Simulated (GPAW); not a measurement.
# Energy-loss spectra of ZrSe2 at finite momentum

What would EELS show for ZrSe2 at finite q? The cell comes from an older database entry, whose edges can differ from later determinations, mostly by under a per cent.

Calculated with GPAW 26.7.0; DFT, PBE, plane-wave PAW (GPAW data sets), scalar-relativistic, RPA, finite momentum transfer.

The database entry behind the starting cell differs from later determinations by our own check (c about 0.8 % long), so it need not match the best structure at ambient conditions.

## Step 1: The starting structure

The structure is trigonal, space group P-3m1 (No. 164). Conventional cell: a = 3.798 Å, b = 3.798 Å, c = 6.192 Å, α = 90.00°, β = 90.00°, γ = 120.00°. Nearest to Zr lie 6 Se at 2.68 Å. Nearest to Se lie 3 Zr at 2.68 Å. Farther neighbours and most contacts between anions are not listed.

As a file:

```xyz
3
Lattice="3.7980 0.0000 0.0000 -1.8990 3.2892 0.0000 0.0000 0.0000 6.1920" Properties=species:S:1:pos:R:3 pbc="T T T"
Zr    0.0000    0.0000    0.0000
Se    1.8990    1.0964    4.6440
Se    0.0000    2.1928    1.5480
```

## Step 2: Bands for the response

The response needs many more empty bands than the density does.

This step: DFT, PBE, plane-wave PAW (GPAW data sets), scalar-relativistic, bands at fixed density (GPAW 26.7.0).

nscf.py

```python
from ase.dft.bandgap import bandgap
from gpaw import GPAW, FermiDirac

calc = GPAW('gs.gpw').fixed_density(kpts={'size': (9, 9, 5), 'gamma': True}, nbands=74, convergence={'bands': 68},
                                    occupations=FermiDirac(0.001), txt='nscf.txt')
print('gap (eV)', bandgap(calc, output=None)[0])
print('direct gap (eV)', bandgap(calc, direct=True, output=None)[0])
print('top band over the Fermi level (eV)', min(calc.get_eigenvalues(kpt=k)[67] for k in range(len(calc.get_ibz_k_points()))) - calc.get_fermi_level())
calc.write('full.gpw', mode='all')
```

Command:

```sh
OMP_NUM_THREADS=1 python nscf.py
```

Numbers of over 12 decimals in the logs are rounded to 6 here.

What it wrote:

```text
Diagonalizing LCAO Hamiltonian
Converting LCAO to pw mode
convergence criteria:
- Maximum integral of absolute [eigenst]ate change: 4e-08 eV^2 / valence electron
maximum number of iterations: 150

SCF iterations
|iter     |      energy | eigst |  dens |
|iter:   1||             | +3.88 |       |
|iter:   2||             | +2.66 |       |
|iter:   3||             | +1.59 |       |
[...]
|iter:  19||             | -6.85 |       |
|iter:  20||             | -7.26 |       |
|iter:  21||             | -7.48c|       |
SCF steps: 21
  __  _  _
 | _ |_)|_||  |
 |__||  | ||/\| - 26.7.0

Versions:
  Python: 3.12.14
  ASE:    3.29.0
  Numpy:  2.5.5
  Scipy:  1.18.1
  Libxc:  7.0.0

Input parameters:
  mode=PW(ecut=500.0),
  convergence={'bands': 68},
  gpts=array([20, 20, 32]),
  kpts=MonkhorstPack(size=(9, 9, 5), gamma=True),
  maxiter=150,
  nbands=74,
  occupations=Occupations(name='fermi-dirac', width=0.001, fixmagmom=False),
  parallel={},
  xc=XC(name='PBE')

--- standard output ---
gap (eV) 0.408858
direct gap (eV) 1.054172
top band over the Fermi level (eV) 38.091479
```

Run time: 3.3 min. Hardware: 1 thread of Arm Neoverse V1, shared host; peak memory 0.29 GiB.

Read-outs, printed or worked out from the files:

- gap on the k-mesh: 0.4089 eV
- direct gap on the mesh: 1.054 eV

## Step 3: Loss at finite momentum

The inverse dielectric function at finite momentum is what electrons and inelastic X-rays measure.

This step: DFT, PBE, plane-wave PAW (GPAW data sets), scalar-relativistic, RPA, finite momentum transfer (GPAW 26.7.0).

eels.py

```python
import numpy as np
from gpaw.response.df import DielectricFunction

df = DielectricFunction('full.gpw', frequencies={'type': 'nonlinear', 'domega0': 0.03, 'omega2': 8},
                        ecut=50,
                        eta=0.15,
                        nbands=68,
                        txt='df.txt')
for i, q_c in enumerate([[0.1111111111, 0.0000000000, 0.0000000000], [0.2222222222, 0.0000000000, 0.0000000000], [0.3333333333, 0.0000000000, 0.0000000000], [0.4444444444, 0.0000000000, 0.0000000000]]):
    df.get_eels_spectrum(xc='RPA', q_c=np.array(q_c), filename=f'eels_{i}.csv')
```

Command:

```sh
OMP_NUM_THREADS=1 python eels.py
```

What it wrote:

```text
Using integrator: PointIntegrator
NonLinearFrequencyDescriptor(from 0.000 to 90.926 eV, 532 points)
Nonperiodic BCs:  [False False False]
Using integrator: PointIntegrator
NonLinearFrequencyDescriptor(from 0.000 to 90.926 eV, 532 points)
Nonperiodic BCs:  [False False False]

Calculating chi0 body with:
    Ground state adapter containing:
    Number of spins: 1
    Number of kpoints: 405
    Number of irreducible kpoints: 50
    Number of completely occupied states: 12
    Number of partially occupied states: 12

    Linear response parametrization:
    q_c: [0.1111111111, 0.0, 0.0]
    Number of frequency points: 532
    Planewave cutoff: 50.0
    Number of bands: 68
    Number of planewaves: 58
    Broadening (eta): 0.15

Integrating chi0 body.

Symmetries of q_c:
    Direct symmetries (Uq -> q): 2
    Indirect symmetries (TUq -> q): 0
In total 2 allowed symmetries.

225 groups of equivalent kpoints. 44.444444% reduction.

Integral kind: spectral function
```

Run time: 1.8 min. Hardware: 1 thread; peak memory 0.36 GiB.

Numbers from this step:

| Item | Value |
| --- | --- |
| centre of weight of the strongest loss peak in the window | 18.98 eV |

The momentum lies along (0.87, 0.50, 0.00); sum at mesh points, not converged in k. Table of loss function −Im 1/ε(q,E) by energy loss; read off at these points:

| energy loss (eV) | q = 0.21 Å⁻¹ | q = 0.42 Å⁻¹ | q = 0.64 Å⁻¹ | q = 0.85 Å⁻¹ |
| --- | --- | --- | --- | --- |
| 0.0 | 0 | 0 | 0 | 0 |
| 2.0 | 0.0280 | 0.0250 | 0.0191 | 0.0165 |
| 4.0 | 0.0968 | 0.108 | 0.0941 | 0.0940 |
| 6.0 | 0.145 | 0.147 | 0.137 | 0.141 |
| 8.0 | 0.274 | 0.251 | 0.247 | 0.209 |
| 10.0 | 0.358 | 0.362 | 0.321 | 0.301 |
| 12.0 | 0.572 | 0.500 | 0.383 | 0.332 |
| 14.0 | 0.815 | 0.806 | 0.748 | 0.644 |
| 16.0 | 1.18 | 1.04 | 0.931 | 0.646 |
| 18.0 | 1.93 | 1.54 | 1.20 | 0.896 |
| 18.3 | 2.19 | 1.69 | 1.24 | 0.918 |
| 20.0 | 1.84 | 1.77 | 1.53 | 1.23 |
| 21.3 | 1.47 | 1.59 | 1.60 | 1.39 |
| 22.0 | 1.21 | 1.30 | 1.49 | 1.43 |
| 24.0 | 0.677 | 0.779 | 0.939 | 1.15 |
| 26.0 | 0.467 | 0.535 | 0.647 | 0.745 |
| 28.0 | 0.307 | 0.341 | 0.379 | 0.450 |
| 30.0 | 0.276 | 0.284 | 0.297 | 0.328 |
| 31.1 | 0.561 | 0.499 | 0.439 | 0.404 |
| 32.0 | 0.390 | 0.356 | 0.334 | 0.340 |
| 34.0 | 0.444 | 0.398 | 0.352 | 0.330 |
| 36.0 | 0.392 | 0.408 | 0.434 | 0.455 |

## Step 4: Summary of results

| Property | Result |
| --- | --- |
| centre of weight of the strongest loss peak in the window (loss at finite momentum, q = 0.21 per Å) | 19.0 eV |

At q = 0.21 Å⁻¹ the loss function has distinct maxima near 14.3 eV, 18.3 eV, 20.2 eV and 31.1 eV. Heights and fine structure depend on the k-mesh and the broadening typed. The window ends at 36 eV, and stronger loss can lie above it. Excitons are missing, and the PBE gap sets the onset of loss too low as a rule.

[Machine, clock and banner lines and Python warnings are left out of the logs.]

[Logs are printed without paths, hosts, clocks, repeated set-up lines and the standing remarks that a program may print on its own settings, such as how far it seeks lower states.]

[Hosts, paths, dates, database ids (printed as entryN), source tags and the programs' standing remarks are cut or masked in the printed files.]
